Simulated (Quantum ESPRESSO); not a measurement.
## E(q) of MnAu from supercells

Aim: the energy of flat spin spirals of MnAu that close within a few cells.

Program: Quantum ESPRESSO 7.5. Level of theory: PBE; plane waves with SPMS 1.0 PBE potentials, no spin-orbit coupling, flat spiral in a supercell. Results are calculated unless marked as measured.

### Step 1. Set-up

It takes space group P4/mmm (No. 123, tetragonal). Conventional cell: a = 3.189 Å, b = 3.189 Å, c = 3.310 Å, α = 90.00°, β = 90.00°, γ = 90.00°. Nearest to Mn lie 8 Au at 2.80 Å. Nearest to Au lie 8 Mn at 2.80 Å. Farther neighbours are not listed.

The cell comes from Materials Project 2023-11-01, a database of computed structures, and need not be the stable phase.

### Step 2. Parallel moments, one cell

Contents of pw.in:

```
&CONTROL
  calculation = 'scf'
  prefix = 'pwscf'
  outdir = './tmp'
  pseudo_dir = './pseudo'
  disk_io = 'nowf'
/
&SYSTEM
  ibrav = 0
  celldm(1) = 8
  nat = 2
  ntyp = 2
  ecutwfc = 60
  nbnd = 42
  occupations = 'smearing'
  smearing = 'fd'
  degauss = 0.00999582
  noncolin = .true.
  starting_magnetization(1) = 0.2333
  angle1(1) = 90
  angle2(1) = 0
  starting_magnetization(2) = 0
/
&ELECTRONS
  conv_thr = 2d-08
  electron_maxstep = 150
  mixing_beta = 0.3
/
ATOMIC_SPECIES
Mn     54.9380 25_Mn_15_1.8_2.3_pbe_n_v1.0.upf
Au    196.9666 79_Au_19_2.4_2.5_pbe_n_v1.0.upf
CELL_PARAMETERS alat
   0.7532271170934    0.0000000000000    0.0000000000000
   0.0000000000000    0.7532271170934    0.0000000000000
   0.0000000000000    0.0000000000000    0.7818418225040
ATOMIC_POSITIONS crystal
Mn      0.5000000000    0.5000000000    0.5000000000
Au      0.0000000000    0.0000000000    0.0000000000
K_POINTS automatic
12 6 6 0 0 0
```

Command:

```console
OMP_NUM_THREADS=1 mpirun -n 4 pw.x -nk 4 -in pw.in > pw.out
```

The log of the run:

```text
Program PWSCF v.7.5 starts

     Fixed quantization axis for GGA:     1.000000    0.000000    0.000000
     Message from routine setup:
     using ibrav=0 with symmetry is DISCOURAGED, use correct ibrav instead

     K-points division:     npool     =       4
     Subspace diagonalization in iterative solution of the eigenvalue problem:

     G-vector sticks info
     --------------------
     sticks:   dense  smooth     PW     G-vecs:    dense   smooth      PW
     Sum         681     681    221                14247    14247    2469

     Using Slab Decomposition

     bravais-lattice index     =            0
     lattice parameter (alat)  =       8.0000  a.u.
     unit-cell volume          =     227.1124 (a.u.)^3
     number of atoms/cell      =            2
     number of atomic types    =            2
     number of electrons       =        34.00
     number of Kohn-Sham states=           42
     kinetic-energy cutoff     =      60.0000  Ry
     charge density cutoff     =     240.0000  Ry
     scf convergence threshold =      2.0E-08
     mixing beta               =       0.3000
     number of iterations used =            8  plain     mixing
     Exchange-correlation= PBE
                           (   1   4   3   4   0   0   0)
     Noncollinear calculation without spin-orbit

     celldm(1)=   8.000000  celldm(2)=   0.000000  celldm(3)=   0.000000
     celldm(4)=   0.000000  celldm(5)=   0.000000  celldm(6)=   0.000000

     crystal axes: (cart. coord. in units of alat)
               a(1) = (   0.753227   0.000000   0.000000 )
               a(2) = (   0.000000   0.753227   0.000000 )
               a(3) = (   0.000000   0.000000   0.781842 )

     reciprocal axes: (cart. coord. in units 2 pi/alat)
               b(1) = (  1.327621  0.000000  0.000000 )
               b(2) = (  0.000000  1.327621  0.000000 )
               b(3) = (  0.000000  0.000000  1.279031 )

     PseudoPot. # 1 for Mn read from file:
     25_Mn_15_1.8_2.3_pbe_n_v1.0.upf
     Pseudo is Norm-conserving + core correction, Zval = 15.0
     Generated using ONCVPSP code by D. R. Hamann
     Using radial grid of 1462 points,  6 beta functions with:
                l(1) =   0
                l(2) =   0
                l(3) =   1
                l(4) =   1
                l(5) =   2
                l(6) =   2

     PseudoPot. # 2 for Au read from file:
     79_Au_19_2.4_2.5_pbe_n_v1.0.upf
     Pseudo is Norm-conserving + core correction, Zval = 19.0
     Generated using ONCVPSP code by D. R. Hamann
     Using radial grid of 1358 points,  7 beta functions with:
                l(1) =   0
                l(2) =   0
                l(3) =   1
                l(4) =   1
                l(5) =   2
                l(6) =   2
                l(7) =   3

     atomic species   valence    mass     pseudopotential
     Mn               15.00    54.93800     Mn( 1.00)
     Au               19.00   196.96660     Au( 1.00)

      8 Sym. Ops., with inversion, found

   Cartesian axes

     site n.     atom                  positions (alat units)
         1        Mn     tau(   1) = (   0.3766136   0.3766136   0.3909209  )
         2        Au     tau(   2) = (   0.0000000   0.0000000   0.0000000  )

     number of k points=   160  Fermi-Dirac smearing, width (Ry)=  0.0100

     Number of k-points >= 100: set verbosity='high' to print them.

     Dense  grid:    14247 G-vectors     FFT dimensions: (  30,  30,  32)

     Generating pointlists ...
     new r_m :   0.2725 (alat units)  2.1802 (a.u.) for type    1
     new r_m :   0.2725 (alat units)  2.1802 (a.u.) for type    2

     Initial potential from superposition of free atoms

     starting charge      33.9994, renormalised to      34.0000

 ==============================================================================
     atom number    1 relative position :    0.3766   0.3766   0.3909
     charge :    13.592622  (integrated on a sphere of radius 0.273)
     magnetization :          3.109292    0.000000    0.000000
     magnetization/charge:    0.228748    0.000000    0.000000
     polar coord.: r, theta, phi [deg] :     3.109292   90.000000    0.000000

 ==============================================================================

 ==============================================================================
     atom number    2 relative position :    0.0000   0.0000   0.0000
     charge :    17.406929  (integrated on a sphere of radius 0.273)
     magnetization :          0.078517    0.000000    0.000000
     magnetization/charge:    0.004511    0.000000    0.000000
     polar coord.: r, theta, phi [deg] :     0.078517   90.000000    0.000000

 ==============================================================================
     Starting wfcs are   40 randomized atomic wfcs +    2 random wfcs

     Self-consistent Calculation

     iteration #  1     ecut=    60.00 Ry     beta= 0.30
     Davidson diagonalization with overlap
     ethr =  1.00E-02,  avg # of iterations =  3.0

     total energy              =    -498.08056179 Ry
     estimated scf accuracy    <       0.94695862 Ry

     total magnetization       =     3.62    -0.00    -0.00 Bohr mag/cell
     absolute magnetization    =     3.63 Bohr mag/cell

     iteration #  2     ecut=    60.00 Ry     beta= 0.30
     Davidson diagonalization with overlap
     ethr =  2.79E-03,  avg # of iterations =  2.1

     total energy              =    -498.33109507 Ry
     estimated scf accuracy    <       0.77115603 Ry

     total magnetization       =     3.57    -0.00     0.00 Bohr mag/cell
     absolute magnetization    =     3.65 Bohr mag/cell

     iteration #  3     ecut=    60.00 Ry     beta= 0.30
     Davidson diagonalization with overlap
     ethr =  2.27E-03,  avg # of iterations =  2.0

     total energy              =    -498.41474323 Ry
     estimated scf accuracy    <       0.02801983 Ry

     total magnetization       =     3.97    -0.00    -0.00 Bohr mag/cell
     absolute magnetization    =     4.04 Bohr mag/cell

     [... further iterations left out ...]

     iteration # 10     ecut=    60.00 Ry     beta= 0.30
     Davidson diagonalization with overlap
     ethr =  4.52E-08,  avg # of iterations =  2.1

     total energy              =    -498.42872641 Ry
     estimated scf accuracy    <       0.00000052 Ry

     total magnetization       =     4.15    -0.00     0.00 Bohr mag/cell
     absolute magnetization    =     4.31 Bohr mag/cell

     iteration # 11     ecut=    60.00 Ry     beta= 0.30
     Davidson diagonalization with overlap
     ethr =  1.52E-09,  avg # of iterations =  2.0

     total energy              =    -498.42872646 Ry
     estimated scf accuracy    <       0.00000010 Ry

     total magnetization       =     4.15    -0.00     0.00 Bohr mag/cell
     absolute magnetization    =     4.31 Bohr mag/cell

     iteration # 12     ecut=    60.00 Ry     beta= 0.30
     Davidson diagonalization with overlap
     ethr =  3.01E-10,  avg # of iterations =  2.0

     total energy              =    -498.42872646 Ry
     estimated scf accuracy    <       0.00000002 Ry

     total magnetization       =     4.15     0.00     0.00 Bohr mag/cell
     absolute magnetization    =     4.31 Bohr mag/cell

     iteration # 13     ecut=    60.00 Ry     beta= 0.30
     Davidson diagonalization with overlap
     ethr =  6.18E-11,  avg # of iterations =  2.2

 ==============================================================================
     atom number    1 relative position :    0.3766   0.3766   0.3909
     charge :    13.605707  (integrated on a sphere of radius 0.273)
     magnetization :          3.975623   -0.000000    0.000000
     magnetization/charge:    0.292203   -0.000000    0.000000
     polar coord.: r, theta, phi [deg] :     3.975623   90.000000   -0.000000

 ==============================================================================

 ==============================================================================
     atom number    2 relative position :    0.0000   0.0000   0.0000
     charge :    17.111579  (integrated on a sphere of radius 0.273)
     magnetization :          0.093457   -0.000000    0.000000
     magnetization/charge:    0.005462   -0.000000    0.000000
     polar coord.: r, theta, phi [deg] :     0.093457   90.000000   -0.000000

 ==============================================================================

     End of self-consistent calculation

     Number of k-points >= 100: set verbosity='high' to print the bands.

     the Fermi energy is    17.6077 ev

!    total energy              =    -498.42872646 Ry
     estimated scf accuracy    <          7.9E-10 Ry
     smearing contrib. (-TS)   =      -0.00570867 Ry
     internal energy E=F+TS    =    -498.42301779 Ry

     The total energy is F=E-TS. E is the sum of the following terms:
     one-electron contribution =    -172.54865109 Ry
     hartree contribution      =     102.43745639 Ry
     xc contribution           =     -80.88772302 Ry
     ewald contribution        =    -347.42410006 Ry

     total magnetization       =     4.15    -0.00    -0.00 Bohr mag/cell
     absolute magnetization    =     4.31 Bohr mag/cell

     convergence has been achieved in  13 iterations

=------------------------------------------------------------------------------=
   JOB DONE.
=------------------------------------------------------------------------------=
```

Run time: 95 s. Hardware: 4 MPI ranks of Arm Neoverse V1, shared host; peak memory 0.64 GiB; 6.3 min of CPU time.

Spin moment in the atom's sphere by atom:

| atom | x (μB) | y (μB) | z (μB) | size |
| --- | --- | --- | --- | --- |
| Mn1 | 3.98 | 0.00 | 0.00 | 3.98 |
| Au2 | 0.09 | 0.00 | 0.00 | 0.09 |

Numbers from this step:

```yaml
smearing_term_ts: 0.07767 eV
magnetization: 4.154, 0, 0 μB
absolute_magnetization: 4.31 μB
final_state: ferromagnetic
```

### Step 3. One turn in 2 cells along the input cell's a

Neighbouring cells are turned by 180° in the xy plane; the cell holds 4 atoms.

Contents of pw.in:

```
&CONTROL
  calculation = 'scf'
  prefix = 'pwscf'
  outdir = './tmp'
  pseudo_dir = './pseudo'
  disk_io = 'nowf'
/
&SYSTEM
  ibrav = 0
  celldm(1) = 8
  nat = 4
  ntyp = 4
  ecutwfc = 60
  nbnd = 82
  occupations = 'smearing'
  smearing = 'fd'
  degauss = 0.00999582
  noncolin = .true.
  starting_magnetization(1) = 0.2333
  angle1(1) = 90
  angle2(1) = 90
  starting_magnetization(2) = 0.2333
  angle1(2) = 90
  angle2(2) = -90
  starting_magnetization(3) = 0
  starting_magnetization(4) = 0
/
&ELECTRONS
  conv_thr = 4d-08
  electron_maxstep = 150
  mixing_beta = 0.3
/
ATOMIC_SPECIES
Mn1    54.9380 25_Mn_15_1.8_2.3_pbe_n_v1.0.upf
Mn2    54.9380 25_Mn_15_1.8_2.3_pbe_n_v1.0.upf
Au1   196.9666 79_Au_19_2.4_2.5_pbe_n_v1.0.upf
Au2   196.9666 79_Au_19_2.4_2.5_pbe_n_v1.0.upf
CELL_PARAMETERS alat
   1.5064542341868    0.0000000000000    0.0000000000000
   0.0000000000000    0.7532271170934    0.0000000000000
   0.0000000000000    0.0000000000000    0.7818418225040
ATOMIC_POSITIONS crystal
Mn1     0.2500000000    0.5000000000    0.5000000000
Mn2     0.7500000000    0.5000000000    0.5000000000
Au1     0.0000000000    0.0000000000    0.0000000000
Au2     0.5000000000    0.0000000000    0.0000000000
K_POINTS automatic
6 6 6 0 0 0
```

The log of the run:

```text
     [... lines left out ...]
Program PWSCF v.7.5 starts
     [... lines left out ...]
     number of atoms/cell      =            4
     [... lines left out ...]
     number of electrons       =        68.00
     number of Kohn-Sham states=           82
     kinetic-energy cutoff     =      60.0000  Ry
     charge density cutoff     =     240.0000  Ry
     scf convergence threshold =      4.0E-08
     [... lines left out ...]
     Noncollinear calculation without spin-orbit
     [... lines left out ...]
      4 Sym. Ops. (no inversion) found
     [... lines left out ...]
     number of k points=    96  Fermi-Dirac smearing, width (Ry)=  0.0100
     [... lines left out ...]
     iteration # 13     ecut=    60.00 Ry     beta= 0.30
     [... lines left out ...]
     atom number    1 relative position :    0.3766   0.3766   0.3909
     [... lines left out ...]
     magnetization :         -0.000000    3.989634   -0.000000
     [... lines left out ...]
     atom number    2 relative position :    1.1298   0.3766   0.3909
     [... lines left out ...]
     magnetization :         -0.000000   -3.989628   -0.000000
     [... lines left out ...]
     atom number    3 relative position :    0.0000   0.0000   0.0000
     [... lines left out ...]
     magnetization :          0.000000    0.000001   -0.000000
     [... lines left out ...]
     atom number    4 relative position :    0.7532   0.0000   0.0000
     [... lines left out ...]
     magnetization :         -0.000000    0.000001   -0.000000
     [... lines left out ...]
     the Fermi energy is    17.6254 ev
!    total energy              =    -996.87295619 Ry
     estimated scf accuracy    <       0.00000003 Ry
     smearing contrib. (-TS)   =      -0.00872989 Ry
     [... lines left out ...]
     total magnetization       =    -0.00     0.00    -0.00 Bohr mag/cell
     absolute magnetization    =     8.58 Bohr mag/cell
     convergence has been achieved in  13 iterations
```

Run time: 4.7 min. Hardware: 4 MPI ranks; peak memory 1.3 GiB.

Spin moment in the atom's sphere by atom:

```csv
atom,x (μB),y (μB),z (μB),size
Mn1,0.00,3.99,0.00,3.99
Mn2,0.00,-3.99,0.00,3.99
Au3,0.00,0.00,0.00,0.00
Au4,0.00,0.00,0.00,0.00
```

This step gave:

```
smearing term TS       : 0.1188 eV
magnetization          : 0, 0, 0 μB
absolute magnetization : 8.582 μB
final state            : antiferromagnetic
```

### Step 4. One turn in 3 cells along the input cell's a

Neighbouring cells are turned by 120° in the xy plane; the cell holds 6 atoms.

Contents of pw.in:

```
&CONTROL
  calculation = 'scf'
  prefix = 'pwscf'
  outdir = './tmp'
  pseudo_dir = './pseudo'
  disk_io = 'nowf'
/
&SYSTEM
  ibrav = 0
  celldm(1) = 8
  nat = 6
  ntyp = 6
  ecutwfc = 60
  nbnd = 122
  occupations = 'smearing'
  smearing = 'fd'
  degauss = 0.00999582
  noncolin = .true.
  starting_magnetization(1) = 0.2333
  angle1(1) = 90
  angle2(1) = 60
  starting_magnetization(2) = 0.2333
  angle1(2) = 90
  angle2(2) = 180
  starting_magnetization(3) = 0.2333
  angle1(3) = 90
  angle2(3) = -60
  starting_magnetization(4) = 0
  starting_magnetization(5) = 0
  starting_magnetization(6) = 0
/
&ELECTRONS
  conv_thr = 6d-08
  electron_maxstep = 150
  mixing_beta = 0.3
/
ATOMIC_SPECIES
Mn1    54.9380 25_Mn_15_1.8_2.3_pbe_n_v1.0.upf
Mn2    54.9380 25_Mn_15_1.8_2.3_pbe_n_v1.0.upf
Mn3    54.9380 25_Mn_15_1.8_2.3_pbe_n_v1.0.upf
Au1   196.9666 79_Au_19_2.4_2.5_pbe_n_v1.0.upf
Au2   196.9666 79_Au_19_2.4_2.5_pbe_n_v1.0.upf
Au3   196.9666 79_Au_19_2.4_2.5_pbe_n_v1.0.upf
CELL_PARAMETERS alat
   2.2596813512802    0.0000000000000    0.0000000000000
   0.0000000000000    0.7532271170934    0.0000000000000
   0.0000000000000    0.0000000000000    0.7818418225040
ATOMIC_POSITIONS crystal
Mn1     0.1666666667    0.5000000000    0.5000000000
Mn2     0.5000000000    0.5000000000    0.5000000000
Mn3     0.8333333333    0.5000000000    0.5000000000
Au1     0.0000000000    0.0000000000    0.0000000000
Au2     0.3333333333    0.0000000000    0.0000000000
Au3     0.6666666667    0.0000000000    0.0000000000
K_POINTS automatic
4 6 6 0 0 0
```

The log of the run:

```text
     [... lines left out ...]
Program PWSCF v.7.5 starts
     [... lines left out ...]
     number of atoms/cell      =            6
     [... lines left out ...]
     number of electrons       =       102.00
     number of Kohn-Sham states=          122
     kinetic-energy cutoff     =      60.0000  Ry
     charge density cutoff     =     240.0000  Ry
     scf convergence threshold =      6.0E-08
     [... lines left out ...]
     Noncollinear calculation without spin-orbit
     [... lines left out ...]
      2 Sym. Ops. (no inversion) found
     [... lines left out ...]
     number of k points=    84  Fermi-Dirac smearing, width (Ry)=  0.0100
     [... lines left out ...]
     iteration # 15     ecut=    60.00 Ry     beta= 0.30
     [... lines left out ...]
     atom number    1 relative position :    0.3766   0.3766   0.3909
     [... lines left out ...]
     magnetization :          1.992349    3.450815    0.000000
     [... lines left out ...]
     atom number    2 relative position :    1.1298   0.3766   0.3909
     [... lines left out ...]
     magnetization :         -3.984702   -0.000011   -0.000000
     [... lines left out ...]
     atom number    3 relative position :    1.8831   0.3766   0.3909
     [... lines left out ...]
     magnetization :          1.992304   -3.450856    0.000000
     [... lines left out ...]
     atom number    4 relative position :    0.0000   0.0000   0.0000
     [... lines left out ...]
     magnetization :          0.045880    0.000015   -0.000000
     [... lines left out ...]
     atom number    5 relative position :    0.7532   0.0000   0.0000
     [... lines left out ...]
     magnetization :         -0.022942    0.039733    0.000000
     [... lines left out ...]
     atom number    6 relative position :    1.5065   0.0000   0.0000
     [... lines left out ...]
     magnetization :         -0.022942   -0.039734   -0.000000
     [... lines left out ...]
     the Fermi energy is    17.6129 ev
!    total energy              =   -1495.30069706 Ry
     estimated scf accuracy    <       0.00000001 Ry
     smearing contrib. (-TS)   =      -0.01579189 Ry
     [... lines left out ...]
     total magnetization       =    -0.00    -0.00    -0.00 Bohr mag/cell
     absolute magnetization    =    12.90 Bohr mag/cell
     convergence has been achieved in  15 iterations
```

It took 14 min on 4 MPI ranks; peak memory 2.5 GiB.

Spin moment in the atom's sphere by atom:

```csv
atom,x (μB),y (μB),z (μB),size
Mn1,1.99,3.45,0.00,3.98
Mn2,-3.98,0.00,0.00,3.98
Mn3,1.99,-3.45,0.00,3.98
Au4,0.05,0.00,0.00,0.05
Au5,-0.02,0.04,0.00,0.05
Au6,-0.02,-0.04,0.00,0.05
```

This step gave:

```yaml
smearing_term_ts: 0.2149 eV
magnetization: 0, 0, 0 μB
absolute_magnetization: 12.90 μB
final_state: non-collinear
```

Valence density in the ac plane at fractional y = 0.000, with atoms of Au within 0.2 Å of it. It is the smooth field of the valence electrons, not physical close to the nuclei.

Values in e/Å³, 5 rows by 16 columns, each cell a mean:
```
6.8 1.7 0.2 0.5 4.4 7.3 3.4 0.3 0.3 2.4 7.1 5.4 0.7 0.2 1.1 6.1
0.9 0.3 0.2 0.2 0.6 1.0 0.5 0.2 0.2 0.4 1.0 0.7 0.2 0.2 0.3 0.8
0.2 0.2 0.1 0.1 0.2 0.2 0.2 0.1 0.1 0.2 0.2 0.2 0.1 0.1 0.2 0.2
1.5 0.4 0.2 0.2 0.8 1.7 0.7 0.2 0.2 0.5 1.6 1.1 0.3 0.2 0.3 1.3
7.3 2.0 0.2 0.5 5.1 7.7 4.0 0.4 0.3 2.9 7.6 6.1 0.8 0.2 1.3 6.8
```
Columns run along a (9.6 Å), rows up along c (3.3 Å). Atoms in or near the plane, at fractional coordinates: Au at (0.00, 0.00), Au at (0.33, 0.00), Au at (0.67, 0.00).

[end of part 1 of 2]

[Logs and program files are shortened in this print: banners, set-up blocks, solver, clock and traceback lines can be left out without a mark of their own.]

[Logs are printed without paths, hosts, clocks, repeated set-up lines and the standing remarks that a program may print on its own settings, such as how far it seeks lower states.]

[Hosts, paths, dates, database ids (printed as entryN), source tags and the programs' standing remarks are cut or masked in the printed files.]

[Where a cell is said to come from a database of computed structures, the database is the Materials Project.]
